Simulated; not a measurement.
# SrCoO3: parallel and opposed starts

Aim: find out whether SrCoO3 carries moments, and which collinear order costs least.

Program: an electronic-structure code. Level of theory: PBEsol with U = 3.5 eV on Co d; plane-wave spin-polarised DFT, collinear, default PAW files, self-consistent single point. Results are calculated unless marked as measured.

### 1. The starting structure

It takes space group Pm-3m (No. 221, cubic). The conventional cell has a = 3.829 Å, b = 3.829 Å, c = 3.829 Å, α = 90.00°, β = 90.00°, γ = 90.00°. Nearest to Sr lie 12 O at 2.71 Å. Co has 6 O at 1.91 Å nearest. Nearest to O lie 2 Co at 1.91 Å and 4 Sr at 2.71 Å. Farther neighbours and most contacts between anions are not listed.

### 2. Start 1: ferro +

A self-consistent run from these starting moments shows which magnetic state they lead to.

All moments start parallel, the simplest order.

File input.yaml:

```yaml
crystal:
  lattice:
    - [3.8289, 0.0, 0.0]
    - [0.0, 3.8289, 0.0]
    - [0.0, 0.0, 3.8289]
  atoms:
    - { symbol: Sr, position: [0.0, 0.0, 0.0] }
    - { symbol: Co, position: [0.5, 0.5, 0.5], spin: 3.0 }
    - { symbol: O, position: [0.5, 0.5, 0.0] }
    - { symbol: O, position: [0.0, 0.5, 0.5] }
    - { symbol: O, position: [0.5, 0.0, 0.5] }
magnetization:
  spin_polarized: true
kpoints:
  mp_grid: { grid: [8, 8, 8] }
hamiltonian:
  xc: pbesol
  hubbard:
    sites: [{ species: Co, l: d, u_eff: 3.5 }]
    projectors: ortho-atomic
scf:
  occupations: { method: fermi_dirac, width: 0.1 }
checkpoint:
  write: ground.run
  compress: false
  write_wavefunctions: false
  write_every: 100000
output:
  write_density: true
  write_potential: true
  elf: true
  volumetric_format: npy
```

Launch:

```
$ dft run input.yaml --threads 4 --pin off --max-ram 8192MiB --backend cpu --events-out ev --progress --plain --runs-dir out
```

Numbers of over 12 decimals in the logs are rounded to 6 here.

Log:

```text
Engine: dft, aarch64-unknown-linux-gnu
Pseudopotentials: kind: paw
Pseudopotential: Sr, paw, valence charge 10, recommended cutoff 420 eV (normal), Sr.paw
Pseudopotential: Co, paw, valence charge 17, recommended cutoff 420 eV (normal), Co.paw
Pseudopotential: O, paw, valence charge 6, recommended cutoff 420 eV (normal), O.paw
Functional definition: PBEsol
  exchange = pbesol_x
  correlation = pbesol_c
Crystal: 5 atoms, lattice volume = 56.133 Å³
Basis set: ecut = 420 eV, 1045 PW (Γ)
Bands: 29, of which v1, the nominal top of the filled ones, is band 23 counted from 1 (22 counted from 0)
Symmetry: 48 space group operations
Space group: Pm-3m (ITA 221), of the structure as read, at distance tolerance 3.8e-5 Å
Magnetic group: BNS 221.92 (UNI 1594), of the structure as read, at distance tolerance 3.8e-5 Å
k-points: 35 of 512
Non-local potential: Sr, projectors of the file, l = 0: 3, l = 1: 2, l = 2: 2
Non-local potential: Co, projectors of the file, l = 0: 3, l = 1: 2, l = 2: 3, l = 3: 1
Non-local potential: O, projectors of the file, l = 0: 2, l = 1: 2, l = 2: 1
PAW form: soft (Blöchl's): semilocal exchange-correlation on the pseudo side does not see the compensation charge
PAW frozen core: Sr, regenerated for the run's functional, and the local potential with it (the file was generated under x = pbe(κ = 0.804, μ = 0.219515), c = pbe(β = 0.066725))
PAW frozen core: Co, regenerated for the run's functional, and the local potential with it (the file was generated under x = pbe(κ = 0.804, μ = 0.219515), c = pbe(β = 0.066725))
PAW frozen core: O, regenerated for the run's functional, and the local potential with it (the file was generated under x = pbe(κ = 0.804, μ = 0.219515), c = pbe(β = 0.066725))
PAW one-centre angular grid: Sr, 110 points (default); XC on 64 Gauss nodes
PAW one-centre angular grid: Co, 590 points (default); XC on 64 Gauss nodes
PAW one-centre angular grid: O, 110 points (default); XC on 64 Gauss nodes
Initial density: superposition of atomic densities (chi_scale 0.1, normalization cell, long waves kept (reshape's long-wave potential 0.00 eV rms))
Starting moments: Σ|m| = 3 μB on 1 of 5 sites
Initial wavefunctions: pseudopotential atomic-orbital guess
Functional: x = pbesol(κ = 0.804, μ = 0.123457), c = pbesol(β = 0.046)
SCF iter   1: F=—  HF=-10267.151652 eV  |F-HF|=—  |Δ(HF+E_count)|=         —  Δρ=1.08e-1 (↑4.65e-2 ↓1.08e-1)  dr2=9.03e0  dr2_m=9.42e-1  M=2.508 μB ∫|m|=2.542 μB  β_m=0.30  ethr=3.10e-3  ⟨swp⟩=7.2  Hψ=9923  notcnv=0
preconditioner: auto → Kerker (q_TF=auto, 2.630 Å⁻¹)  [metal: Δε(μ)=0.024 eV  Ē_g=12.604 eV  σ=0.100 eV  W_gap=0.06  n_scr=18 (ndim 8)  ℏωp=29.3 eV  f_vac=0.000  D(μ)=5.14/eV (n_scr^D=80)]
spin=Collinear: Kerker preconditioning applied to the charge; magnetization (m = ρ↑ − ρ↓) channel mixes plain (no charge-response kernel on spin).
SCF iter   2: F=—  HF=-10266.882150 eV  |F-HF|=—  |Δ(HF+E_count)|=   2.70e-1  Δρ=8.44e-2 (↑2.96e-2 ↓8.44e-2)  dr2=4.78e0  dr2_m=5.84e-1  M=3.294 μB ∫|m|=3.326 μB  β_m=1.00  ethr=3.10e-3  ⟨swp⟩=2.8  Hψ=4843  notcnv=0  defer=19
SCF iter   3: F=—  HF=-10266.409857 eV  |F-HF|=—  |Δ(HF+E_count)|=   4.72e-1  Δρ=3.36e-2 (↑3.36e-2 ↓1.80e-2)  dr2=1.26e0  dr2_m=7.66e-2  M=3.129 μB ∫|m|=3.195 μB  β_m=0.30  ethr=3.10e-3  ⟨swp⟩=2.1  Hψ=3444  notcnv=0  defer=19
SCF iter   4: F=—  HF=-10266.486305 eV  |F-HF|=—  |Δ(HF+E_count)|=   7.64e-2  Δρ=7.17e-2 (↑1.11e-2 ↓7.17e-2)  dr2=2.01e0  dr2_m=6.25e-1  M=2.927 μB ∫|m|=2.974 μB  β_m=0.30  ethr=2.79e-3  ⟨swp⟩=3.0  Hψ=4188  notcnv=0  defer=19
SCF iter   5: F=—  HF=-10266.519001 eV  |F-HF|=—  |Δ(HF+E_count)|=   3.27e-2  Δρ=3.27e-2 (↑2.26e-2 ↓3.27e-2)  dr2=1.35e0  dr2_m=1.95e-2  M=3.190 μB ∫|m|=3.259 μB  β_m=1.00  ethr=2.79e-3  ⟨swp⟩=2.3  Hψ=4057  notcnv=0  defer=19
SCF iter   6: F=—  HF=-10266.379982 eV  |F-HF|=—  |Δ(HF+E_count)|=   1.39e-1  Δρ=1.57e-2 (↑1.57e-2 ↓1.01e-2)  dr2=2.77e-2  dr2_m=8.15e-2  M=3.059 μB ∫|m|=3.140 μB  β_m=0.30  ethr=2.79e-3  ⟨swp⟩=1.8  Hψ=2687  notcnv=0  defer=19
SCF iter   7: F=—  HF=-10266.428206 eV  |F-HF|=—  |Δ(HF+E_count)|=   4.82e-2  Δρ=3.11e-2 (↑8.55e-3 ↓3.11e-2)  dr2=2.40e-1  dr2_m=1.94e-1  M=2.965 μB ∫|m|=3.048 μB  β_m=0.30  ethr=6.15e-5  ⟨swp⟩=2.0  Hψ=3838  notcnv=0  defer=19
SCF iter   8: F=—  HF=-10266.441401 eV  |F-HF|=—  |Δ(HF+E_count)|=   1.32e-2  Δρ=1.58e-2 (↑9.17e-3 ↓1.58e-2)  dr2=2.65e-2  dr2_m=7.92e-2  M=2.950 μB ∫|m|=3.046 μB  β_m=1.00  ethr=6.15e-5  ⟨swp⟩=2.0  Hψ=3584  notcnv=0  defer=19
SCF iter   9: F=—  HF=-10266.464292 eV  |F-HF|=—  |Δ(HF+E_count)|=   2.29e-2  Δρ=9.11e-3 (↑2.70e-3 ↓9.11e-3)  dr2=6.61e-2  dr2_m=5.98e-3  M=2.911 μB ∫|m|=3.015 μB  β_m=0.30  ethr=5.89e-5  ⟨swp⟩=2.0  Hψ=2225  notcnv=0  defer=19
SCF iter  10: F=—  HF=-10266.483403 eV  |F-HF|=—  |Δ(HF+E_count)|=   1.91e-2  Δρ=1.60e-2 (↑4.41e-3 ↓1.60e-2)  dr2=1.97e-1  dr2_m=1.81e-2  M=2.950 μB ∫|m|=3.067 μB  β_m=1.00  ethr=5.89e-5  ⟨swp⟩=2.0  Hψ=3474  notcnv=0  defer=19
[...]
spin-set hold released at iteration 16 (site moments' squared step at or under half its running peak, from the soft ceiling on): the magnetisation degrees of freedom join the quasi-Newton model from the next iteration; the mixer history was flushed
[...]
SCF 1 converged in 26 iterations: F = -10266.476222 eV  dr2 = 1.16e-11
  greatest PAW one-centre occupation: 1.001 electrons in one spin orbital (limit 2), on the Co atom at site 1 (counted from 0), in its partial waves of l = 1
Symmetry: 4 space group operations
k-points: 150 of 512
Initial density: read from a saved state, or passed on in memory by an earlier SCF of this step, an earlier step, the calling program or the single point that the run made first
Starting moments: Σ|m| = 3 μB on 1 of 5 sites; this step starts from the density that it was given
[...]
preconditioner: auto → Kerker (q_TF=auto, 2.630 Å⁻¹)  [metal: Δε(μ)=0.017 eV  Ē_g=13.213 eV  σ=0.100 eV  W_gap=0.04  n_scr=18 (ndim 8)  ℏωp=29.3 eV  f_vac=0.000  D(μ)=3.49/eV (n_scr^D=32)]
spin=Collinear: Kerker preconditioning applied to the charge; magnetization (m = ρ↑ − ρ↓) channel mixes plain (no charge-response kernel on spin).
[...]
SCF 2 converged in 9 iterations: F = -10266.573067 eV  dr2 = 8.49e-9
[...]
preconditioner: auto → Kerker (q_TF=auto, 2.630 Å⁻¹)  [metal: Δε(μ)=0.010 eV  Ē_g=13.228 eV  σ=0.100 eV  W_gap=0.03  n_scr=18 (ndim 8)  ℏωp=29.3 eV  f_vac=0.000  D(μ)=3.61/eV (n_scr^D=32)]
spin=Collinear: Kerker preconditioning applied to the charge; magnetization (m = ρ↑ − ρ↓) channel mixes plain (no charge-response kernel on spin).
[...]
SCF 3 converged in 10 iterations: F = -10266.573067 eV  dr2 = 2.98e-8
[...]
preconditioner: auto → Kerker (q_TF=auto, 2.630 Å⁻¹)  [metal: Δε(μ)=0.020 eV  Ē_g=13.205 eV  σ=0.100 eV  W_gap=0.05  n_scr=18 (ndim 8)  ℏωp=29.3 eV  f_vac=0.000  D(μ)=5.39/eV (n_scr^D=80)]
spin=Collinear: Kerker preconditioning applied to the charge; magnetization (m = ρ↑ − ρ↓) channel mixes plain (no charge-response kernel on spin).
[...]
SCF iter   6: F=-10266.476222 eV  HF=-10266.476222 eV  |F-HF|=1.52e-9  |Δ(HF+E_count)|=  1.96e-10  Δρ=2.37e-6 (↑2.37e-6 ↓1.53e-6)  dr2=1.91e-9  dr2_m=1.33e-9  M=2.802 μB ∫|m|=2.935 μB  ethr=4.30e-12  ⟨swp⟩=1.0  Hψ=8385  notcnv=0
SCF 4 converged in 6 iterations: F = -10266.476222 eV  dr2 = 1.91e-9
iter 1 solved again at ethr=4.11e-6 eV; its pass at ethr=3.10e-3 eV (dr2=1.85e-3 eV) is discarded
SCF iter   1: F=—  HF=-10266.573066 eV  |F-HF|=—  |Δ(HF+E_count)|=         —  Δρ=5.65e-6 (↑5.65e-6 ↓4.10e-6)  dr2=8.22e-9  dr2_m=7.81e-9  M=2.721 μB ∫|m|=2.856 μB  β_m=0.30  ethr=4.11e-6  ⟨swp⟩=3.3  Hψ=62939  notcnv=0
eigensolver tolerance schedule: the retry pair's looser diagonalisation over-reported the residual by 225014.19 of it (diagonalisation noise at an unbounded share of the residual, at the tolerance the schedule requests for it); recorded, not acted on — ethr = c·dr2/N_el stays at c = 1.0e-1
preconditioner: auto → Kerker (q_TF=auto, 2.630 Å⁻¹)  [metal: Δε(μ)=0.010 eV  Ē_g=13.161 eV  σ=0.100 eV  W_gap=0.03  n_scr=18 (ndim 8)  ℏωp=29.3 eV  f_vac=0.000  D(μ)=2.16/eV (n_scr^D=18)]
spin=Collinear: Kerker preconditioning applied to the charge; magnetization (m = ρ↑ − ρ↓) channel mixes plain (no charge-response kernel on spin).
SCF iter   2: F=—  HF=-10266.573067 eV  |F-HF|=—  |Δ(HF+E_count)|=   1.12e-6  Δρ=3.71e-6 (↑3.25e-6 ↓3.71e-6)  dr2=7.96e-9  dr2_m=4.20e-9  M=2.721 μB ∫|m|=2.856 μB  β_m=0.54  ethr=1.83e-11  ⟨swp⟩=8.3  Hψ=43789  notcnv=0
SCF iter   3: F=-10266.573067 eV  HF=-10266.573067 eV  |F-HF|=2.19e-9  |Δ(HF+E_count)|=  1.09e-10  Δρ=2.53e-6 (↑2.53e-6 ↓2.05e-6)  dr2=3.47e-9  dr2_m=1.02e-9  M=2.721 μB ∫|m|=2.856 μB  ethr=1.77e-11  ⟨swp⟩=1.0  Hψ=22184  notcnv=0
SCF 5 converged in 3 iterations: F = -10266.573067 eV  dr2 = 3.47e-9
Symmetry: 2 space group operations
k-points: 260 of 512
Initial wavefunctions: those read from a saved state, or passed on in memory by an earlier step or the calling program
iter 1 solved again at ethr=7.67e-12 eV; its pass at ethr=2.22e-6 eV (dr2=3.45e-9 eV) is discarded
SCF iter   1: F=—  HF=-10266.573067 eV  |F-HF|=—  |Δ(HF+E_count)|=         —  Δρ=2.52e-6 (↑2.52e-6 ↓2.05e-6)  dr2=3.46e-9  dr2_m=1.01e-9  M=2.721 μB ∫|m|=2.856 μB  ethr=7.67e-12  ⟨swp⟩=1.0  Hψ=76069  notcnv=0
spin=Collinear: Kerker preconditioning applied to the charge; magnetization (m = ρ↑ − ρ↓) channel mixes plain (no charge-response kernel on spin).
SCF iter   2: F=—  HF=-10266.573061 eV  |F-HF|=—  |Δ(HF+E_count)|=   6.32e-6  Δρ=1.51e-4 (↑1.34e-4 ↓1.51e-4)  dr2=1.89e-5  dr2_m=5.67e-7  M=2.723 μB ∫|m|=2.857 μB  ethr=2.22e-6  ⟨swp⟩=1.0  Hψ=63901  notcnv=0
SCF iter   3: F=—  HF=-10266.573060 eV  |F-HF|=—  |Δ(HF+E_count)|=   3.17e-7  Δρ=1.89e-5 (↑1.10e-5 ↓1.89e-5)  dr2=3.24e-7  dr2_m=3.54e-8  M=2.722 μB ∫|m|=2.856 μB  ethr=7.04e-8  ⟨swp⟩=1.0  Hψ=32244  notcnv=0
SCF iter   4: F=-10266.573067 eV  HF=-10266.573067 eV  |F-HF|=7.39e-9  |Δ(HF+E_count)|=   6.61e-6  Δρ=3.22e-6 (↑1.49e-6 ↓3.22e-6)  dr2=8.34e-9  dr2_m=6.00e-10  M=2.721 μB ∫|m|=2.856 μB  ethr=2.22e-10  ⟨swp⟩=1.0  Hψ=32241  notcnv=0
an SCF along what the orbitals of the run's state read of its open shells (or to have them read: on a GPU, or by another smearing), with 46 of the crystal's symmetry operations given up (260 k-points in place of 35), reached no lower state that the run goes on to. This is no proof of a minimum
SCF converged after 3 iterations
Stability not told: the SCF's own minimisation came to no verdict on its close; the lowest value that the minimisation read is 4.8e-2 (residual 4.1e-5): no lower mode is shown, and none is ruled out
Magnetization: 2.7208 μB (23.8604 up, 21.1396 down)
Absolute magnetization: 2.8662 μB (∫|ρ↑−ρ↓|, with the PAW one-centre terms)
Spin contamination: 0.1317 ħ² per cell (⟨S²⟩ above its minimum at these occupations)
Per-site moments (μB) at R_I (Å): [(0.00743411, 1.116819), (2.148949, 0.789710625), (0.135022, 0.789710625), (0.135022, 0.789710625), (0.080872, 0.789710625)]
Free energy (F): -10266.573067 eV
Harris-Foulkes:  -10266.573067 eV  (|F-HF|=2.19e-9)
Internal energy: -10266.499050 eV  (E = F + TS)
E sigma→0 (E₀):  -10266.536059 eV
Entropy (-TS):   -0.074017 eV (-14.803 meV/atom)
Fermi energy:    10.173210 eV
--- Per-component energies (eV) ---
  E_band       = -413.361837
  E_kinetic    = 1213.779245
  E_local      = -5354.355366  (includes V_loc(G=0)·N_el)
  E_nonlocal   = 799.249051
  E_hartree    = 2100.509874
  E_xc         = -547.176638
  E_vxc        = -645.523000  (∫ρ·V_xc dr)
  E_hubbard    = 2.082702  (on-site DFT+U / exact-exchange correction)
  E_vhub       = -8.403535  (the Hubbard potential's part of the band-sum identity)
  E_paw        = -4575.383548  (= ΣΔE_a)
  E_vpaw       = -619.137665  (= ΣTr[D̂ρ^β])
  E_aug_tail   = 0.007206  (compensation charges beyond the density's cutoff)
  E_ewald      = -3905.640205
  E_core_change = 0.428630  (= ΣΔE_core)
  E_smearing   = -0.074017  (= −TS)
  E_closure    = -0.000000  (closes the sum)
  Σ components = -10266.573067   (vs F -10266.573067, Δ=0.00e0)
--- Band table (eV; the first three rows and the last of 300) ---
  k-point 0 ↑: bands = [... 19 lower, 8.6610, 8.6965, 8.7123, 9.4372, 9.4737, 9.4947, 15.6738, 15.7340, ... 2 higher]
  k-point 1 ↑: bands = [... 19 lower, 8.5468, 8.7107, 8.7180, 9.4166, 9.4467, 9.4703, 15.9528, 16.0121, ... 2 higher]
  k-point 2 ↑: bands = [... 19 lower, 8.2573, 8.7805, 8.7935, 9.3372, 9.4130, 9.6095, 16.6433, 16.7270, ... 2 higher]
  k-point 149 ↓: bands = [... 19 lower, 10.2516, 10.2590, 10.9300, 11.7408, 14.5862, 14.7171, 17.3810, 17.4269, ... 2 higher]
Occupation matrices written to <dir>
```

Elapsed: 3.6 min, on 4 threads of Arm Neoverse V2, shared host; peak memory 2.4 GiB.

Reading the cycles: dr2 is the Hartree energy of the density residual (eV), the measure of convergence; HF is the Harris–Foulkes estimate of the energy, which meets the free energy F at convergence.

Site moment by atom:

| atom | site moment (μB) |
| --- | --- |
| Sr1 | 0.01 |
| Co2 | 2.15 |
| O3 | 0.14 |
| O4 | 0.14 |
| O5 | 0.08 |

The run ends ferromagnetic, with moments up to 2.15 μB.

Spin density in the ac plane at fractional y = 0.500, with atoms of Co and O within 0.2 Å of it.

Ten even steps from '_' (-0.08 × 1e0 e/Å³) to '@' (8.16 × 1e0 e/Å³), each cell a mean:
```
____________________________
____________________________
____________________________
____________________________
____________________________
____________--==::__________
__________..**@@==__________
__________..--**--__________
____________....____________
____________________________
____________________________
____________________________
____________________________
____________________________
```
Columns run along a (3.8 Å), rows up along c (3.8 Å). Atoms in or near the plane, at fractional coordinates: Co at (0.50, 0.50), O at (0.50, 0.00), O at (0.00, 0.50).

Valence density in the ac plane at fractional y = 0.500, with atoms of Co and O within 0.2 Å of it. It is the smooth field of the valence electrons, not physical close to the nuclei.

Ten steps, logarithmic in the rise over the least value, from '0' (0 e/Å³) to '9' (47 e/Å³), each cell a mean:
```
00001355431000
00001234321000
00000122210000
11000122110011
33111244421123
54312578741234
65322689842245
54312588742235
43211356521123
21100122210011
00000112110000
00001233310000
00001345431000
00002456531000
```
Columns run along a (3.8 Å), rows up along c (3.8 Å). Atoms in or near the plane, at fractional coordinates: Co at (0.50, 0.50), O at (0.50, 0.00), O at (0.00, 0.50).

ELF in the ac plane at fractional y = 0.500, with atoms of Co and O within 0.2 Å of it. It is the smooth field of the valence electrons, not physical close to the nuclei.

Ten even steps from '_' (0.02) to '@' (0.97), each cell a mean:
```
______==##%%**++##%%**--____
______::++##########==..____
--::..__::==++++++--..__..--
##**--..............__..==**
%%%%**::..::----::....--##%%
**####--..==%%%%##::..++####
--++##--..++@@@@%%--..++##++
++####--..==%%@@%%--..++##**
%%%%**--..::==++==::..==##%%
####==..__............::++##
==--..__..--------::..__::==
..____..==**######**--..____
______--##%%##++##%%**::____
____..==##%%++--**%%##--____
```
Columns run along a (3.8 Å), rows up along c (3.8 Å). Atoms in or near the plane, at fractional coordinates: Co at (0.50, 0.50), O at (0.50, 0.00), O at (0.00, 0.50).

(Part 1 of 2 ends here.)

[Logs and program files are shortened in this print: banners, set-up blocks, solver, clock and traceback lines can be left out without a mark of their own.]

[Logs are printed without paths, hosts, clocks, repeated set-up lines and the standing remarks that a program may print on its own settings, such as how far it seeks lower states.]

[Hosts, paths, dates, database ids (printed as entryN), source tags and the programs' standing remarks are cut or masked in the printed files.]

[Where a cell is said to come from a database of computed structures, the database is the Materials Project.]
